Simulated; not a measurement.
# V_Zn in ZnS (F-43m), charge +1

How does the lattice of ZnS (F-43m) respond to V_Zn at charge +1, and which states lie at the filling edge? The model is a cell of 54 host atoms with 1 Zn taken out.

Method: plane-wave PAW DFT, r2SCAN; relaxation and single points of a defect supercell at fixed charge in a uniform background.

### 1. Set-up

The cell holds 53 atoms: 26 Zn and 27 S. Cell: a = 11.435 Å, b = 11.435 Å, c = 11.435 Å, α = 60.0°, β = 60.0°, γ = 60.0°. It derives from ZnS (space group F-43m). Nearest the centre at fractional (0.667, 0.333, 0.667): S22 at 2.33 Å, S40 at 2.33 Å, S28 at 2.33 Å, S24 at 2.33 Å, Zn50 at 3.81 Å, Zn43 at 3.81 Å, Zn35 at 3.81 Å, Zn11 at 3.81 Å. The cell carries charge +1.

Known beforehand: the electronic dielectric constant, 6.09, and the static one, 9.21, computed on the host (DFPT, PBEsol, on the r2SCAN cell), and a cell off the functional's own equilibrium shifts the ionic part.

The cell's shortest repeat is 11.4 Å.

The run is spin-polarised, with the moment locked to 3 μB.

### 2. Geometry, r2SCAN

Random displacements of about 0.05 Å break the site symmetry at the start, so that the relaxation can reach a distorted minimum if there is one. Forces are taken at one point at (¼, ¼, ¼). The cell holds 1 electron fewer than the neutral one, with a uniform background that keeps it neutral on the whole. The moment is locked at 3 μB to get this spin state; other moments, where tried, are runs of their own.

Input file qp1_M3.relax/input.yaml:

```yaml
crystal:
  lattice:
    - [0.0, 8.08548368, 8.08548368]
    - [8.08548368, 0.0, 8.08548368]
    - [8.08548368, 8.08548368, 0.0]
  atoms:
    - { symbol: Zn, position: [0.0, 0.0, 0.0] }
    - { symbol: S, position: [0.25, 0.25, 0.25] }
    - { symbol: Zn, position: [0.0, 0.0, 0.33333333] }
    - { symbol: S, position: [0.25, 0.25, 0.58333333] }
    - { symbol: Zn, position: [0.0, 0.0, 0.66666667] }
    - { symbol: S, position: [0.25, 0.25, 0.91666667] }
    - { symbol: Zn, position: [0.0, 0.33333333, 0.0] }
    - { symbol: S, position: [0.25, 0.58333333, 0.25] }
    - { symbol: Zn, position: [0.0, 0.33333333, 0.33333333] }
    - { symbol: S, position: [0.25, 0.58333333, 0.58333333] }
    - { symbol: Zn, position: [0.0, 0.33333333, 0.66666667] }
    - { symbol: S, position: [0.25, 0.58333333, 0.91666667] }
    - { symbol: Zn, position: [0.0, 0.66666667, 0.0] }
    - { symbol: S, position: [0.25, 0.91666667, 0.25] }
    - { symbol: Zn, position: [0.0, 0.66666667, 0.33333333] }
    - { symbol: S, position: [0.25, 0.91666667, 0.58333333] }
    - { symbol: Zn, position: [0.0, 0.66666667, 0.66666667] }
    - { symbol: S, position: [0.25, 0.91666667, 0.91666667] }
    - { symbol: Zn, position: [0.33333333, 0.0, 0.0] }
    - { symbol: S, position: [0.58333333, 0.25, 0.25] }
    - { symbol: Zn, position: [0.33333333, 0.0, 0.33333333] }
    - { symbol: S, position: [0.58333333, 0.25, 0.58333333] }
    - { symbol: Zn, position: [0.33333333, 0.0, 0.66666667] }
    - { symbol: S, position: [0.58333333, 0.25, 0.91666667] }
    - { symbol: Zn, position: [0.33333333, 0.33333333, 0.0] }
    - { symbol: S, position: [0.58333333, 0.58333333, 0.25] }
    - { symbol: Zn, position: [0.33333333, 0.33333333, 0.33333333] }
    - { symbol: S, position: [0.58333333, 0.58333333, 0.58333333] }
    - { symbol: Zn, position: [0.33333333, 0.33333333, 0.66666667] }
    - { symbol: S, position: [0.58333333, 0.58333333, 0.91666667] }
    - { symbol: Zn, position: [0.33333333, 0.66666667, 0.0] }
    - { symbol: S, position: [0.58333333, 0.91666667, 0.25] }
    - { symbol: Zn, position: [0.33333333, 0.66666667, 0.33333333] }
    - { symbol: S, position: [0.58333333, 0.91666667, 0.58333333] }
    - { symbol: Zn, position: [0.33333333, 0.66666667, 0.66666667] }
    - { symbol: S, position: [0.58333333, 0.91666667, 0.91666667] }
    - { symbol: Zn, position: [0.66666667, 0.0, 0.0] }
    - { symbol: S, position: [0.91666667, 0.25, 0.25] }
    - { symbol: Zn, position: [0.66666667, 0.0, 0.33333333] }
    - { symbol: S, position: [0.91666667, 0.25, 0.58333333] }
    - { symbol: Zn, position: [0.66666667, 0.0, 0.66666667] }
    - { symbol: S, position: [0.91666667, 0.25, 0.91666667] }
    - { symbol: Zn, position: [0.66666667, 0.33333333, 0.0] }
    - { symbol: S, position: [0.91666667, 0.58333333, 0.25] }
    - { symbol: Zn, position: [0.66666667, 0.33333333, 0.33333333] }
    - { symbol: S, position: [0.91666667, 0.58333333, 0.58333333] }
    - { symbol: S, position: [0.91666667, 0.58333333, 0.91666667] }
    - { symbol: Zn, position: [0.66666667, 0.66666667, 0.0] }
    - { symbol: S, position: [0.91666667, 0.91666667, 0.25] }
    - { symbol: Zn, position: [0.66666667, 0.66666667, 0.33333333] }
    - { symbol: S, position: [0.91666667, 0.91666667, 0.58333333] }
    - { symbol: Zn, position: [0.66666667, 0.66666667, 0.66666667] }
    - { symbol: S, position: [0.91666667, 0.91666667, 0.91666667] }
  host:
    repeats: [3, 3, 3]
    atoms:
      - { symbol: Zn, position: [0.0, 0.0, 0.0] }
      - { symbol: S, position: [0.75, 0.75, 0.75] }
total_charge: 1
basis:
  ecutwfc: 500
  xc_grid: 2
hamiltonian:
  xc: r2scan
  pseudopotentials: { kind: paw, paw: { folder: soft_1 } }
kpoints:
  mp_grid: { grid: [1, 1, 1], shift: [0.25, 0.25, 0.25] }
magnetization:
  spin_polarized: true
  initial_magnetization: 3
  spin_locking: { lock_magnetization: hard }
scf:
  occupations: { method: fixed }
  max_iter: 100
output:
  forces: true
  charged_corrections:
    epsilon: 6.09
    static_epsilon: 9.21
    defect_position: [0.666667, 0.333333, 0.666667]
relax:
  f_tol: 0.02
  max_steps: 80
  random_displacement: { amplitude: 0.05, seed: 2657 }
checkpoint:
  write: "../qp1_M3.relax.run"
  compress: false
  write_wavefunctions: true
  write_every: 100000
```

Command:

```console
dft run input.yaml --threads 4 --pin off --max-ram 15073MiB --backend cpu --events-out ev --progress --plain --runs-dir out
```

Numbers of over 12 decimals in the logs are rounded to 6 here.

The program printed:

```text
[... repeated set-up lines and file paths are left out, and long positions are rounded to six places ...]
Warning: This run holds its total moment fixed (magnetization.spin_locking.lock_magnetization: hard) and mixes its density by anderson or broyden (scf.mixing.algorithm, typed or taken by auto). [...]
Engine: dft, aarch64-unknown-linux-gnu
Pseudopotentials: kind: paw
Pseudopotential: Zn, paw, valence charge 12, recommended cutoff 500 eV (meta_gga), soft_1/Zn.paw
Pseudopotential: S, paw, valence charge 6, recommended cutoff 500 eV (meta_gga), soft_1/S.paw
Functional definition: r2SCAN
  parameter k0 = 0.174
  parameter k1 = 0.065
  parameter a1 = 4.9479
  exchange = r2scan_x(k0 = k0, k1 = k1, a1 = a1)
  correlation = r2scan_c
Crystal: 53 atoms, lattice volume = 1057.178 Å³
Basis set: ecut = 500 eV, 26813 PW (Γ), exchange–correlation on 180×180×180 points (8 copies of the dense FFT grid, shifted against one another)
Bands: 291, of which v1, the nominal top of the filled ones, is band 237 counted from 1 (236 counted from 0)
Symmetry: 1 space group operations
k-points: 1
Non-local potential: Zn, projectors of the file, l = 0: 2, l = 1: 2, l = 2: 3, l = 3: 1
Non-local potential: S, projectors of the file, l = 0: 2, l = 1: 2, l = 2: 1
PAW form: soft (Blöchl's): semilocal exchange-correlation on the pseudo side does not see the compensation charge
PAW frozen core: Zn, regenerated for the run's functional (the file was generated under x = pbe(κ = 0.804, μ = 0.219515), c = pbe(β = 0.066725))
PAW frozen core: S, regenerated for the run's functional (the file was generated under x = pbe(κ = 0.804, μ = 0.219515), c = pbe(β = 0.066725))
PAW one-centre angular grid: Zn, 590 points (default); XC on 160 Gauss nodes
PAW one-centre angular grid: S, 302 points (default); XC on 160 Gauss nodes
Initial density: superposition of atomic densities (chi_scale 0.1, normalization cell, long waves kept (reshape's long-wave potential 0.16 eV rms))
Starting moments: Σ|m| = 3 μB on 53 of 53 sites
Initial wavefunctions: pseudopotential atomic-orbital guess
Functional: x = r2scan, c = r2scan; τ floored in thin density (d = 2e-4 eV/Å³)
SCF iter   1: F=—  HF=-110978.342669 eV  |F-HF|=—  |Δ(HF+E_count)|=         —  Δρ=3.46e-2 (↑2.79e-2 ↓3.46e-2)  dr2=2.30e1  dr2_τ=1.12e-1  dr2_m=4.29e-1  M=3.000 μB ∫|m|=3.097 μB  β_m=1.20  ethr=3.10e-3  ⟨swp⟩=5.0  Hψ=2146  notcnv=0  defer=90
preconditioner: auto → Resta (q_TF=auto, 2.386 Å⁻¹)  ε∞=5.3  [insulator: Δε(μ)=0.334 eV  Ē_g=11.920 eV  n_scr=258 (ndim 8)  ℏωp=24.8 eV  f_vac=0.003  ε∞_Penn≈5.3]
spin=Collinear: Resta preconditioning applied to the charge; magnetization (m = ρ↑ − ρ↓) channel mixes plain (no charge-response kernel on spin).
SCF iter   2: F=—  HF=-110975.754875 eV  |F-HF|=—  |Δ(HF+E_count)|=    2.59e0  Δρ=1.73e-2 (↑1.73e-2 ↓1.66e-2)  dr2=8.70e0  dr2_τ=1.44e-2  dr2_m=1.24e-2  M=3.000 μB ∫|m|=3.327 μB  β_m=1.20  ethr=3.10e-3  ⟨swp⟩=2.0  Hψ=1069  notcnv=0  defer=98  κ⁻¹=1.0e0(r=1)
SCF iter   3: F=—  HF=-110975.141165 eV  |F-HF|=—  |Δ(HF+E_count)|=   6.14e-1  Δρ=6.27e-3 (↑6.23e-3 ↓6.27e-3)  dr2=1.45e0  dr2_τ=6.11e-3  dr2_m=2.21e-2  M=3.000 μB ∫|m|=3.364 μB  β_m=1.20  ethr=1.84e-3  ⟨swp⟩=3.0  Hψ=1015  notcnv=0  defer=102  κ⁻¹=8.1e-2(r=2)
SCF iter   4: F=—  HF=-110975.167097 eV  |F-HF|=—  |Δ(HF+E_count)|=   2.59e-2  Δρ=4.41e-3 (↑3.30e-3 ↓4.41e-3)  dr2=7.45e-1  dr2_τ=2.48e-3  dr2_m=1.99e-2  M=3.000 μB ∫|m|=3.303 μB  β_m=1.20  ethr=3.06e-4  ⟨swp⟩=3.5  Hψ=1083  notcnv=0  defer=105  κ⁻¹=2.3e-2(r=3)
SCF iter   5: F=—  HF=-110975.203982 eV  |F-HF|=—  |Δ(HF+E_count)|=   3.69e-2  Δρ=3.29e-3 (↑2.90e-3 ↓3.29e-3)  dr2=5.33e-1  dr2_τ=1.07e-3  dr2_m=2.74e-3  M=3.000 μB ∫|m|=3.300 μB  β_m=1.20  ethr=1.57e-4  ⟨swp⟩=2.0  Hψ=742  notcnv=0  defer=105  κ⁻¹=3.3e-3(r=4)
SCF iter   6: F=—  HF=-110975.292708 eV  |F-HF|=—  |Δ(HF+E_count)|=   8.87e-2  Δρ=3.64e-3 (↑1.26e-3 ↓3.64e-3)  dr2=4.72e-1  dr2_τ=3.81e-3  dr2_m=3.28e-2  M=3.000 μB ∫|m|=3.363 μB  β_m=1.20  ethr=1.13e-4  ⟨swp⟩=3.5  Hψ=925  notcnv=0  defer=105  κ⁻¹=7.5e-4(r=5)
SCF iter   7: F=—  HF=-110975.276423 eV  |F-HF|=—  |Δ(HF+E_count)|=   1.63e-2  Δρ=1.50e-3 (↑1.01e-3 ↓1.50e-3)  dr2=9.40e-2  dr2_τ=5.52e-4  dr2_m=4.19e-3  M=3.000 μB ∫|m|=3.308 μB  β_m=1.20  ethr=9.99e-5  ⟨swp⟩=2.0  Hψ=994  notcnv=0  defer=103  κ⁻¹=6.0e-4(r=6)
SCF iter   8: F=—  HF=-110975.273541 eV  |F-HF|=—  |Δ(HF+E_count)|=   2.88e-3  Δρ=7.06e-4 (↑6.80e-4 ↓7.06e-4)  dr2=2.11e-2  dr2_τ=7.54e-5  dr2_m=3.36e-4  M=3.000 μB ∫|m|=3.298 μB  β_m=1.20  ethr=1.99e-5  ⟨swp⟩=2.5  Hψ=924  notcnv=0  defer=105  κ⁻¹=4.2e-4(r=7)
SCF iter   9: F=—  HF=-110975.272654 eV  |F-HF|=—  |Δ(HF+E_count)|=   8.87e-4  Δρ=5.14e-4 (↑3.07e-4 ↓5.14e-4)  dr2=7.57e-3  dr2_τ=1.06e-4  dr2_m=7.80e-4  M=3.000 μB ∫|m|=3.298 μB  β_m=1.20  ethr=4.47e-6  ⟨swp⟩=3.0  Hψ=940  notcnv=0  defer=105  κ⁻¹=2.6e-4(r=8)
SCF iter  10: F=—  HF=-110975.274948 eV  |F-HF|=—  |Δ(HF+E_count)|=   2.29e-3  Δρ=5.06e-4 (↑2.84e-4 ↓5.06e-4)  dr2=8.25e-3  dr2_τ=5.49e-5  dr2_m=4.39e-4  M=3.000 μB ∫|m|=3.296 μB  β_m=1.20  ethr=1.60e-6  ⟨swp⟩=2.0  Hψ=1025  notcnv=0  defer=105  κ⁻¹=8.2e-5(r=8)
SCF iter  11: F=—  HF=-110975.274694 eV  |F-HF|=—  |Δ(HF+E_count)|=   2.54e-4  Δρ=3.48e-4 (↑1.98e-4 ↓3.48e-4)  dr2=4.30e-3  dr2_τ=2.57e-5  dr2_m=1.95e-4  M=3.000 μB ∫|m|=3.297 μB  β_m=1.20  ethr=1.60e-6  ⟨swp⟩=2.0  Hψ=741  notcnv=0  defer=105  κ⁻¹=1.2e-4(r=8)
SCF iter  12: F=—  HF=-110975.274803 eV  |F-HF|=—  |Δ(HF+E_count)|=   1.09e-4  Δρ=2.01e-4 (↑1.17e-4 ↓2.01e-4)  dr2=1.51e-3  dr2_τ=1.06e-5  dr2_m=7.04e-5  M=3.000 μB ∫|m|=3.297 μB  β_m=1.20  ethr=9.09e-7  ⟨swp⟩=3.0  Hψ=942  notcnv=0  defer=105  κ⁻¹=6.3e-5(r=8)
SCF iter  13: F=—  HF=-110975.274972 eV  |F-HF|=—  |Δ(HF+E_count)|=   1.69e-4  Δρ=2.06e-4 (↑1.02e-4 ↓2.06e-4)  dr2=1.45e-3  dr2_τ=1.03e-5  dr2_m=8.83e-5  M=3.000 μB ∫|m|=3.297 μB  β_m=1.20  ethr=3.20e-7  ⟨swp⟩=2.0  Hψ=929  notcnv=0  defer=105  κ⁻¹=4.2e-5(r=8)
SCF iter  14: F=—  HF=-110975.275062 eV  |F-HF|=—  |Δ(HF+E_count)|=   9.06e-5  Δρ=7.88e-5 (↑5.97e-5 ↓7.88e-5)  dr2=1.89e-4  dr2_τ=9.98e-7  dr2_m=7.35e-6  M=3.000 μB ∫|m|=3.297 μB  β_m=1.20  ethr=3.07e-7  ⟨swp⟩=2.0  Hψ=929  notcnv=0  defer=105  κ⁻¹=7.8e-5(r=8)
SCF iter  15: F=—  HF=-110975.275127 eV  |F-HF|=—  |Δ(HF+E_count)|=   6.45e-5  Δρ=5.27e-5 (↑5.06e-5 ↓5.27e-5)  dr2=8.64e-5  dr2_τ=4.20e-7  dr2_m=1.89e-6  M=3.000 μB ∫|m|=3.297 μB  β_m=1.20  ethr=4.00e-8  ⟨swp⟩=2.0  Hψ=935  notcnv=0  defer=105  κ⁻¹=2.9e-4(r=8)
[...]
[... the SCF cycles and remarks between the steps are left out from here to the last step ...]
relax step   2: F+E_penalty+E_count = -110975.67594297 eV  Δ(F+E_penalty+E_count) = -4.007e-1 eV  max|allowed force component| = 4.019e-1 eV/Å  Δτ_max = 0.0721 Å  (11 SCF iters, dr2 threshold 5.32e-5 eV, accepted)
relax step   3: F+E_penalty+E_count = -110975.81205611 eV  Δ(F+E_penalty+E_count) = -1.361e-1 eV  max|allowed force component| = 1.130e-1 eV/Å  Δτ_max = 0.2000 Å  (13 SCF iters, dr2 threshold 1.01e-5 eV, accepted)
relax step   4: F+E_penalty+E_count = -110975.81749460 eV  Δ(F+E_penalty+E_count) = -5.438e-3 eV  max|allowed force component| = 7.944e-2 eV/Å  Δτ_max = 0.1376 Å  (15 SCF iters, dr2 threshold 1.01e-6 eV, accepted)
relax step   5: F+E_penalty+E_count = -110975.82680582 eV  Δ(F+E_penalty+E_count) = -9.311e-3 eV  max|allowed force component| = 1.000e-2 eV/Å  Δτ_max = 0.0615 Å  (12 SCF iters, dr2 threshold 4.99e-7 eV, accepted)
iter 1 solved again at ethr=2.10e-11 eV; its pass at ethr=3.10e-3 eV (dr2=9.91e-8 eV) is discarded
SCF iter   1: F=—  HF=-110975.826806 eV  |F-HF|=—  |Δ(HF+E_count)|=         —  Δρ=1.58e-6 (↑1.58e-6 ↓1.47e-6)  dr2=9.91e-8  dr2_τ=4.39e-10  dr2_m=9.88e-10  M=3.000 μB ∫|m|=3.320 μB  β_m=1.20  ethr=2.10e-11  ⟨swp⟩=1.0  Hψ=1476  notcnv=0  defer=96
SCF iter   2: F=-110975.826806 eV  HF=-110975.826806 eV  |F-HF|=3.45e-8  |Δ(HF+E_count)|=   2.77e-8  Δρ=1.17e-6 (↑1.17e-6 ↓1.15e-6)  dr2=6.03e-8  dr2_τ=2.47e-10  dr2_m=1.01e-10  M=3.000 μB ∫|m|=3.320 μB  ethr=2.09e-11  ⟨swp⟩=3.0  Hψ=1524  notcnv=0
SCF 6 converged in 2 iterations: F = -110975.826806 eV  dr2 = 6.03e-8
relax step   6: F+E_penalty+E_count = -110975.82680584 eV  Δ(F+E_penalty+E_count) = -1.502e-8 eV  max|allowed force component| = 1.002e-2 eV/Å  Δτ_max = 0.0000 Å  (2 SCF iters, accepted)
NSCF: frozen V_eff on 1 k-points
the band table was solved once a step of the walk had ended and its energy, with any forces and stress, was formed, with the checks that follow a solve (2596 applications of the Hamiltonian). They found nothing against the state; [...]
iter 1 solved again at ethr=1.27e-11 eV; its pass at ethr=3.10e-3 eV (dr2=6.02e-8 eV) is discarded
SCF iter   1: F=—  HF=-110975.826806 eV  |F-HF|=—  |Δ(HF+E_count)|=         —  Δρ=1.17e-6 (↑1.17e-6 ↓1.15e-6)  dr2=6.01e-8  dr2_τ=2.47e-10  dr2_m=1.03e-10  M=3.000 μB ∫|m|=3.320 μB  β_m=1.20  ethr=1.27e-11  ⟨swp⟩=1.0  Hψ=1618  notcnv=0
SCF iter   2: F=-110975.826806 eV  HF=-110975.826806 eV  |F-HF|=2.25e-8  |Δ(HF+E_count)|=   1.90e-8  Δρ=9.07e-7 (↑9.04e-7 ↓9.07e-7)  dr2=3.82e-8  dr2_τ=1.49e-10  dr2_m=4.27e-11  M=3.000 μB ∫|m|=3.320 μB  ethr=1.27e-11  ⟨swp⟩=3.0  Hψ=1257  notcnv=0
SCF 7 converged in 2 iterations: F = -110975.826806 eV  dr2 = 3.82e-8
NSCF: frozen V_eff on 1 k-points
the band table was solved once a step of the walk had ended and its energy, with any forces and stress, was formed, with the checks that follow a solve (1781 applications of the Hamiltonian). They found nothing against the state; [...]
SCF converged after 2 iterations
Stability not checked: this state was not tested for a lower state beside it, because the mixer in use, unlike msr1, does not test its closes by its own steps (another_mixer; see scf.mixing.algorithm and scf.lower_state_search)
Magnetization: 3.0000 μB (238.0000 up, 235.0000 down)
Absolute magnetization: 3.3352 μB (∫|ρ↑−ρ↓|, with the PAW one-centre terms)
Spin contamination: 0.0129 ħ² per cell (⟨S²⟩ above its minimum at these occupations)
Per-site moments (μB) at R_I (Å): [(0.00232967, 0.959816), (0.089690, 0.959552), (0.00184512, 0.959407), [... 50 left out ...]
Free energy (F): -110975.826806 eV
Harris-Foulkes:  -110975.826806 eV  (|F-HF|=2.25e-8)
Internal energy: -110975.826806 eV  (E = F + TS)
E sigma→0 (E₀):  -110975.826806 eV
Fermi energy:    5.254397 (↑ 5.254397, ↓ 5.149621) eV
--- Per-component energies (eV) ---
  E_band       = -159.889367
  E_kinetic    = 6639.874952
  E_local      = -60331.130046  (includes V_loc(G=0)·N_el)
  E_nonlocal   = 22403.612781
  E_hartree    = 23138.622543
  E_xc         = -4073.777454
  E_vxc        = -3723.885620  (∫ρ·V_xc dr)
  E_paw        = -66477.930102  (= ΣΔE_a)
  E_vpaw       = -11606.814591  (= ΣTr[D̂ρ^β])
  E_aug_tail   = 0.001782  (compensation charges beyond the density's cutoff)
  E_vtau       = 181.209574  (kinetic-family band-sum trace: ∫τ·v_τ [+ j·A + Jᵃ·Aᵃ] dr)
  E_ewald      = -32267.389523
  E_core_change = -7.711740  (= ΣΔE_core)
  E_smearing   = -0.000000  (= −TS)
  E_closure    = 0.000000  (closes the sum)
  E_deformation_potential = 11.693278  (in the stress; not in F)
  Σ components = -110975.826806   (vs F -110975.826806, Δ=0.00e0)
--- Forces (eV/Å), atoms counted from 1 ---
  atom   1  Zn    -0.00033609    -0.00248059    -0.00147569
  atom   2  S      0.00290507    -0.00108067     0.00218220
  [... 8 atoms left out ...]
  atom  11  Zn     0.00199722     0.00236099    -0.00091176
  [... 10 atoms left out ...]
  atom  22  S     -0.00464784    -0.00312808    -0.00027512
  [... 1 atom left out ...]
  atom  24  S      0.00207886    -0.00117801     0.00003504
  atom  25  Zn    -0.00287116     0.00036745     0.00437447
  [... 2 atoms left out ...]
  atom  28  S     -0.00013112     0.00347092     0.00162481
  [... 6 atoms left out ...]
  atom  35  Zn    -0.00016989    -0.00039364    -0.00367861
  [... 4 atoms left out ...]
  atom  40  S     -0.00051047     0.00154218    -0.00030252
  [... 2 atoms left out ...]
  atom  43  Zn     0.00301657     0.00265035    -0.00222853
  [... 6 atoms left out ...]
  atom  50  Zn    -0.00033160     0.00179798    -0.00100207
  [... 1 atom left out ...]
  atom  52  Zn    -0.00041723    -0.00301578    -0.00240029
  [... 1 atom left out ...]
  max |Σ_I F_I| component: 9.83e-4 eV/Å
--- Charged-cell corrections in eV (Makov–Payne, q = +1.000 e, ε = 9.210) ---
  F (periodic)     = -110975.826806  (uncorrected; the corrections below are reported, never added to it)
  E_corr1          = +0.221642  (monopole, q²α_M/2εL)
  F Makov-Payne    = -110975.605164  (F + E_corr1; no measured alignment; for a localised charge, not one spread in a band: unchecked)
  no potential alignment in this run, which stands beside a crystal: run the host's input off dft write-host-input, and read the two finished runs by dft place-levels (neither reads a slab, a wire or a sheet, whose cell leaves a vacuum)
--- Band table (eV) ---
  k-point 0 ↑: bands = ["-8.3584", "-8.0092", "-7.8142", "-7.7839", [... 283 left out ...] "12.4847", "12.6960", "12.6966", "12.8160"]
  k-point 0 ↓: bands = ["-8.2549", "-7.8788", "-7.6869", "-7.6868", [... 283 left out ...] "12.5130", "12.7200", "12.7206", "12.8342"]
--- Relaxed structure (6 steps of the walk, 6 accepted, 0 SCFs on fresh bases) ---
  F+E_penalty+E_count = -110975.82680584 eV   max|allowed force component| = 1.002e-2 eV/Å
  atoms:
    - { symbol: Zn, position: [-0.000635, 0.000670, -0.000115] }
    - { symbol: S, position: [0.250041, 0.250266, 0.250638] }
    [... 8 atoms left out ...]
    - { symbol: Zn, position: [-0.003140, 0.333653, 0.666777] }
    [... 10 atoms left out ...]
    - { symbol: S, position: [0.577310, 0.244652, 0.577926] }
    [... 1 atom left out ...]
    - { symbol: S, position: [0.581334, 0.248753, 0.921657] }
    - { symbol: Zn, position: [0.334644, 0.334007, -0.001666] }
    [... 2 atoms left out ...]
    - { symbol: S, position: [0.581405, 0.588652, 0.581915] }
    [... 6 atoms left out ...]
    - { symbol: Zn, position: [0.334838, 0.665082, 0.667199] }
    [... 4 atoms left out ...]
    - { symbol: S, position: [0.921028, 0.248736, 0.582006] }
    [... 2 atoms left out ...]
    - { symbol: Zn, position: [0.666322, 0.333679, -0.002741] }
    [... 6 atoms left out ...]
    - { symbol: Zn, position: [0.666688, 0.665054, 0.335291] }
    [... 1 atom left out ...]
    - { symbol: Zn, position: [0.666415, 0.664244, 0.666906] }
    [... 1 atom left out ...]
```

Elapsed: 8.2 min, on 4 threads of Arm Neoverse V2, shared host; peak memory 4.8 GiB.

The steps of the relaxation:

```csv
step,energy less that of the first step (eV),largest force component (eV/Å)
1,0.0000,0.9224
2,-0.4007,0.4019
3,-0.5369,0.1130
4,-0.5423,0.0794
5,-0.5516,0.0100
6,-0.5516,0.0100
```

The atoms that moved most (Å, from the sites as typed, ahead of the random displacement, the mean shift of all atoms taken out):

```csv
atom,dx,dy,dz,length
S22,-0.091,-0.091,-0.091,0.157
S28,0.028,-0.025,0.028,0.047
S24,0.027,0.026,-0.026,0.045
Zn41,-0.012,0.041,-0.012,0.044
S40,-0.025,0.026,0.026,0.044
Zn29,0.040,-0.012,-0.013,0.044
Zn45,-0.013,-0.012,0.040,0.044
Zn43,-0.023,-0.023,0.001,0.033
```

The largest force component ends at 0.0100 eV/Å, within the tolerance of 0.02 eV/Å. The energy fell by 0.55 eV, counted from the randomly displaced start.

The atoms nearest to the centre after the run:

```csv
atom,distance (Å)
S40,2.375
S24,2.381
S28,2.384
S22,2.491
Zn11,3.778
Zn43,3.780
Zn52,3.784
Zn9,3.786
Zn5,3.787
Zn37,3.790
Zn50,3.791
Zn35,3.794
Zn25,3.795
Zn41,3.826
Zn45,3.828
Zn29,3.831
```

(Continued in part 2 of 2.)

[Logs are printed without paths, hosts, clocks, repeated set-up lines and the standing remarks that a program may print on its own settings, such as how far it seeks lower states.]

[Hosts, paths, dates, database ids (printed as entryN), source tags and the programs' standing remarks are cut or masked in the printed files.]

[A defect's name tells the site on which it was built; relaxed atoms can leave that site.]

[For some hosts the program warned that the k-mesh of the response run may be too coarse for force constants and the static dielectric constant; such warnings are not shown here.]
